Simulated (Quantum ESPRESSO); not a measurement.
**Collinear magnetic orders of TiAu with Quantum ESPRESSO**

Does TiAu prefer parallel or opposed moments?

Program: Quantum ESPRESSO 7.5. Level of theory: PBEsol; plane waves with GBRV 1.5 PBEsol potentials, no spin-orbit coupling. Results are calculated unless marked as measured.

**Measured values to reproduce.**

For TiAu, orthorhombic Pmma (arc-melted polycrystal), “Novel Itinerant Antiferromagnet TiAu” (2014, arxiv:1409.0811) gives, by neutron diffraction: moment (ordered moment per Ti, spin assumed perpendicular to b) 0.15 μB [estimated from a weak magnetic peak seen in a difference pattern, with an assumed spin …].

### 1. Starting point

Symmetry: Pmma, No. 51, orthorhombic system. Conventional cell: a = 4.615 Å, b = 2.955 Å, c = 4.948 Å, α = 90.00°, β = 90.00°, γ = 90.00°. Nearest to Ti lie 8 Au at 2.83 to 2.90 Å and 4 Ti at 2.91 to 2.96 Å. Nearest to Au lie 8 Ti at 2.83 to 2.90 Å and 4 Au at 2.89 to 2.96 Å. Farther neighbours are not listed.

The cell comes from Materials Project 2023-11-01, a database of computed structures, and need not be the stable phase.

### 2. Run 1 (ferro ++)

The signs are those of the starting moments on the seeded atoms, the atoms that are given a moment.

Contents of pw.in:

```
&CONTROL
  calculation = 'scf'
  prefix = 'pwscf'
  outdir = './tmp'
  pseudo_dir = './pseudo'
  disk_io = 'nowf'
/
&SYSTEM
  ibrav = 0
  celldm(1) = 8
  nat = 4
  ntyp = 2
  ecutwfc = 40
  ecutrho = 280
  nbnd = 33
  occupations = 'smearing'
  smearing = 'fd'
  degauss = 0.00734986
  nspin = 2
  starting_magnetization(1) = 0.0833
  starting_magnetization(2) = 0
/
&ELECTRONS
  conv_thr = 8d-09
  electron_maxstep = 150
  mixing_beta = 0.3
/
ATOMIC_SPECIES
Ti     47.8670 ti_pbesol_v1.4.uspp.F.UPF
Au    196.9666 au_pbesol_v1.uspp.F.UPF
CELL_PARAMETERS alat
   1.0901526168627    0.0000000000000    0.0000000000000
   0.0000000000000    0.6980635076285    0.0000000000000
   0.0000000000000    0.0000000000000    1.1686805710032
ATOMIC_POSITIONS crystal
Ti      0.2500000000    0.0000000000    0.8201905100
Ti      0.7500000000    0.0000000000    0.1798094900
Au      0.2500000000    0.5000000000    0.3241104800
Au      0.7500000000    0.5000000000    0.6758895200
K_POINTS automatic
10 16 10 0 0 0
```

Launch:

```bash
$ OMP_NUM_THREADS=1 mpirun -n 4 pw.x -nk 4 -in pw.in > pw.out
```

Output:

```text
Program PWSCF v.7.5 starts

     Message from routine setup:
     using ibrav=0 with symmetry is DISCOURAGED, use correct ibrav instead

     K-points division:     npool     =       4
     Subspace diagonalization in iterative solution of the eigenvalue problem:

     G-vector sticks info
     --------------------
     sticks:   dense  smooth     PW     G-vecs:    dense   smooth      PW
     Sum        1083     621    191                35975    15553    2731

     Using Slab Decomposition

     bravais-lattice index     =            0
     lattice parameter (alat)  =       8.0000  a.u.
     unit-cell volume          =     455.3528 (a.u.)^3
     number of atoms/cell      =            4
     number of atomic types    =            2
     number of electrons       =        46.00
     number of Kohn-Sham states=           33
     kinetic-energy cutoff     =      40.0000  Ry
     charge density cutoff     =     280.0000  Ry
     scf convergence threshold =      8.0E-09
     mixing beta               =       0.3000
     number of iterations used =            8  plain     mixing
     Exchange-correlation= SLA  PW   PSX  PSC
                           (   1   4  10   8   0   0   0)

     celldm(1)=   8.000000  celldm(2)=   0.000000  celldm(3)=   0.000000
     celldm(4)=   0.000000  celldm(5)=   0.000000  celldm(6)=   0.000000

     crystal axes: (cart. coord. in units of alat)
               a(1) = (   1.090153   0.000000   0.000000 )
               a(2) = (   0.000000   0.698064   0.000000 )
               a(3) = (   0.000000   0.000000   1.168681 )

     reciprocal axes: (cart. coord. in units 2 pi/alat)
               b(1) = (  0.917303  0.000000  0.000000 )
               b(2) = (  0.000000  1.432534  0.000000 )
               b(3) = (  0.000000  0.000000  0.855666 )

     PseudoPot. # 1 for Ti read from file:
     ti_pbesol_v1.4.uspp.F.UPF
     Pseudo is Ultrasoft + core correction, Zval = 12.0
     Generated by new atomic code, or converted to UPF format
     Using radial grid of  851 points,  6 beta functions with:
                l(1) =   0
                l(2) =   0
                l(3) =   1
                l(4) =   1
                l(5) =   2
                l(6) =   2
     Q(r) pseudized with  6 coefficients,  rinner =    1.000   1.000   1.000
                                                       1.000   1.000

     PseudoPot. # 2 for Au read from file:
     au_pbesol_v1.uspp.F.UPF
     Pseudo is Ultrasoft + core correction, Zval = 11.0
     Generated by new atomic code, or converted to UPF format
     Using radial grid of  985 points,  7 beta functions with:
                l(1) =   0
                l(2) =   0
                l(3) =   1
                l(4) =   1
                l(5) =   2
                l(6) =   2
                l(7) =   3
     Q(r) pseudized with  6 coefficients,  rinner =    1.900   1.900   1.900
                                                       1.900   1.900   1.900
                                                       1.900

     atomic species   valence    mass     pseudopotential
     Ti               12.00    47.86700     Ti( 1.00)
     Au               11.00   196.96660     Au( 1.00)

     Starting magnetic structure
     atomic species   magnetization
     Ti              0.083
     Au              0.000

      8 Sym. Ops., with inversion, found ( 4 have fractional translation)

   Cartesian axes

     site n.     atom                  positions (alat units)
         1        Ti     tau(   1) = (   0.2725382   0.0000000   0.9585407  )
         2        Ti     tau(   2) = (   0.8176145   0.0000000   0.2101399  )
         3        Au     tau(   3) = (   0.2725382   0.3490318   0.3787816  )
         4        Au     tau(   4) = (   0.8176145   0.3490318   0.7898990  )

     number of k points=   324  Fermi-Dirac smearing, width (Ry)=  0.0073

     Number of k-points >= 100: set verbosity='high' to print them.

     Dense  grid:    35975 G-vectors     FFT dimensions: (  48,  30,  50)

     Smooth grid:    15553 G-vectors     FFT dimensions: (  36,  24,  40)

     Check: negative core charge=   -0.000003
     Generating pointlists ...
     new r_m :   0.2759 (alat units)  2.2072 (a.u.) for type    1
     new r_m :   0.2759 (alat units)  2.2072 (a.u.) for type    2

     Initial potential from superposition of free atoms

     starting charge      43.9997, renormalised to      46.0000

     negative rho (up, down):  1.503E-03 1.271E-03
     Starting wfcs are   38 randomized atomic wfcs

     Self-consistent Calculation

     iteration #  1     ecut=    40.00 Ry     beta= 0.30
     Davidson diagonalization with overlap
     ethr =  1.00E-02,  avg # of iterations =  3.0

     negative rho (up, down):  8.893E-04 9.234E-04

     total energy              =    -461.47736093 Ry
     estimated scf accuracy    <      16.75078999 Ry

     total magnetization       =     0.76 Bohr mag/cell
     absolute magnetization    =     1.33 Bohr mag/cell

     iteration #  2     ecut=    40.00 Ry     beta= 0.30
     Davidson diagonalization with overlap
     ethr =  1.00E-02,  avg # of iterations =  3.6

     negative rho (up, down):  1.047E-03 1.078E-03

     total energy              =    -467.86990137 Ry
     estimated scf accuracy    <       9.37229163 Ry

     total magnetization       =     0.15 Bohr mag/cell
     absolute magnetization    =     0.16 Bohr mag/cell

     iteration #  3     ecut=    40.00 Ry     beta= 0.30
     Davidson diagonalization with overlap
     ethr =  1.00E-02,  avg # of iterations =  1.9

     negative rho (up, down):  1.171E-03 1.277E-03

     total energy              =    -467.29751852 Ry
     estimated scf accuracy    <       2.26507693 Ry

     total magnetization       =     0.62 Bohr mag/cell
     absolute magnetization    =     0.63 Bohr mag/cell

     [... further iterations left out ...]

     iteration # 17     ecut=    40.00 Ry     beta= 0.30
     Davidson diagonalization with overlap
     ethr =  1.57E-09,  avg # of iterations =  3.6

     negative rho (up, down):  6.893E-04 1.339E-03

     total energy              =    -467.91843751 Ry
     estimated scf accuracy    <       0.00000026 Ry

     total magnetization       =     1.53 Bohr mag/cell
     absolute magnetization    =     1.55 Bohr mag/cell

     iteration # 18     ecut=    40.00 Ry     beta= 0.30
     Davidson diagonalization with overlap
     ethr =  5.55E-10,  avg # of iterations =  4.0

     negative rho (up, down):  6.811E-04 1.347E-03

     total energy              =    -467.91843521 Ry
     estimated scf accuracy    <       0.00000042 Ry

     total magnetization       =     1.50 Bohr mag/cell
     absolute magnetization    =     1.52 Bohr mag/cell

     iteration # 19     ecut=    40.00 Ry     beta= 0.30
     Davidson diagonalization with overlap
     ethr =  5.55E-10,  avg # of iterations =  4.0

     negative rho (up, down):  6.825E-04 1.346E-03

     total energy              =    -467.91844898 Ry
     estimated scf accuracy    <       0.00000004 Ry

     total magnetization       =     1.53 Bohr mag/cell
     absolute magnetization    =     1.56 Bohr mag/cell

     iteration # 20     ecut=    40.00 Ry     beta= 0.30
     Davidson diagonalization with overlap
     ethr =  8.02E-11,  avg # of iterations =  2.7

     negative rho (up, down):  6.829E-04 1.346E-03

     Magnetic moment per site  (integrated on atomic sphere of radius R)
     atom   1 (R=0.276)  charge= 10.3493  magn=  0.6068
     atom   2 (R=0.276)  charge= 10.3493  magn=  0.6068
     atom   3 (R=0.276)  charge=  9.3074  magn=  0.0239
     atom   4 (R=0.276)  charge=  9.3074  magn=  0.0239

     End of self-consistent calculation

     Number of k-points >= 100: set verbosity='high' to print the bands.

     the Fermi energy is    14.9927 ev

!    total energy              =    -467.91844923 Ry
     estimated scf accuracy    <          6.1E-09 Ry
     smearing contrib. (-TS)   =      -0.00990584 Ry
     internal energy E=F+TS    =    -467.90854339 Ry

     The total energy is F=E-TS. E is the sum of the following terms:
     one-electron contribution =     -56.77873084 Ry
     hartree contribution      =      63.99005608 Ry
     xc contribution           =    -159.60041977 Ry
     ewald contribution        =    -315.51944886 Ry

     total magnetization       =     1.53 Bohr mag/cell
     absolute magnetization    =     1.55 Bohr mag/cell

     convergence has been achieved in  20 iterations

=------------------------------------------------------------------------------=
   JOB DONE.
=------------------------------------------------------------------------------=
```

Wall time 6.9 min (4 MPI ranks of Intel Xeon at 2.70GHz, shared host); peak memory 1.2 GiB; 28 min of CPU time.

Spin moment in the atom's sphere by atom:

| atom | spin moment in the atom's sphere (μB) |
| --- | --- |
| Ti1 | 0.607 |
| Ti2 | 0.607 |
| Au3 | 0.024 |
| Au4 | 0.024 |

Read from the output:

```
smearing term TS       : 0.1348 eV
magnetization          : 1.53 μB
absolute magnetization : 1.551 μB
final state            : ferromagnetic
```

(Part 1 of 2 ends here.)

[Logs and program files are shortened in this print: banners, set-up blocks, solver, clock and traceback lines can be left out without a mark of their own.]

[Logs are printed without paths, hosts, clocks, repeated set-up lines and the standing remarks that a program may print on its own settings, such as how far it seeks lower states.]

[Hosts, paths, dates, database ids (printed as entryN), source tags and the programs' standing remarks are cut or masked in the printed files.]

[Where a cell is said to come from a database of computed structures, the database is the Materials Project.]
